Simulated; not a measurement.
# InAs (F-43m): optical mode 3, moving along [-110] against strain, fitted and tested on a withheld row

The database entry behind the starting cell differs from later determinations by our own check (about 0.4 % short), so it need not match the best structure at ambient conditions.

System: InAs (F-43m), 1 As and 1 In in the cell. From the study “InAs (F-43m) under uniaxial strain along [110]”.

Method: DFT PBEsol, scalar-relativistic, plane waves, PAW; PAW set soft_1. Settings shared by all rows: cutoff 420 eV, 12×12×12 k-mesh, Gaussian occupations. These are harmonic frequencies at zero temperature: anharmonic shifts, linewidths and thermal expansion are left out. The PAW files were made for PBE; the program adapts parts of them to the functional of the run, but their partial waves stay those of PBE, an approximation that was not tested in this session. Only the zone centre was solved, so an instability at another wavevector cannot show here. The k mesh is shifted off Γ, so the gap on the mesh misses a band edge that lies there. The shift also lowers the symmetry that the program can use, which splits degenerate modes slightly; labels are left out.

Optical modes are counted from below at rest and tracked from member to member by their patterns, and modes that stay within 0.3 cm⁻¹ of each other stand once; labels, where given, are those at rest; the edges not held and the atoms are relaxed in each cell; all runs use 12×12×12 k points and Gaussian smearing of 0.015 eV.

Computed values, one withheld:

```
strain (%)  optical mode 3, moving along [-110] (cm⁻¹)
        -4                                      210.80
        -3                                      210.37
        -2                                           ?
        -1                                      209.70
         0                                      209.49
         1                                      209.26
         2                                      209.11
         3                                      209.01
         4                                      208.97
```

Q: What optical mode 3, moving along [-110] should the row at strain = -2 % hold? Fit a suitable law to the other rows.

**Law.** A mode that keeps its pattern shifts smoothly with strain, linearly at first; a cubic holds the slope and its change. In symbols, ω = c0 + c1 x + c2 x² + c3 x³, x in %, with optical mode 3, moving along [-110] in cm⁻¹.

**Fit.** Least squares on 8 rows gives c0 = 209.463, c1 = -0.2242, c2 = 0.02606 and c3 = -2.8720e-4.

| strain (%) | computed | fit | computed − fit |
| --- | --- | --- | --- |
| -4 | 210.80 | 210.795 | 0.005 |
| -3 | 210.37 | 210.378 | -0.008 |
| -1 | 209.70 | 209.714 | -0.014 |
| 0 | 209.49 | 209.463 | 0.027 |
| 1 | 209.26 | 209.265 | -0.005 |
| 2 | 209.11 | 209.117 | -0.007 |
| 3 | 209.01 | 209.017 | -0.007 |
| 4 | 208.97 | 208.965 | 0.005 |

At zero strain the mode shifts by -0.224 cm⁻¹, or -0.107 %, for each percent of strain.

**Prediction.** At strain = -2 % the law predicts 210.018 cm⁻¹. The computed value is 210.01 cm⁻¹, 0.008 below the prediction (under 0.1 % of it). The row lies between fitted rows, so this is an interpolation. The miss is smaller than the rms residual of the fit, 0.012.

Measured cost of this study's runs, whether or not they are used above (PBEsol, InAs, 2 atoms, k-mesh 12×12×12, cutoff 420 eV), all on 4 threads of Arm Neoverse V1, shared host:

| run | runs | wall time |
| --- | --- | --- |
| cell relaxation | 10 | 8.4 to 59 s each |
| DFPT phonons | 9 | 37 s to 1.7 min each |

[Logs are printed without paths, hosts, clocks, repeated set-up lines and the standing remarks that a program may print on its own settings, such as how far it seeks lower states.]

[Hosts, paths, dates, database ids (printed as entryN), source tags and the programs' standing remarks are cut or masked in the printed files.]
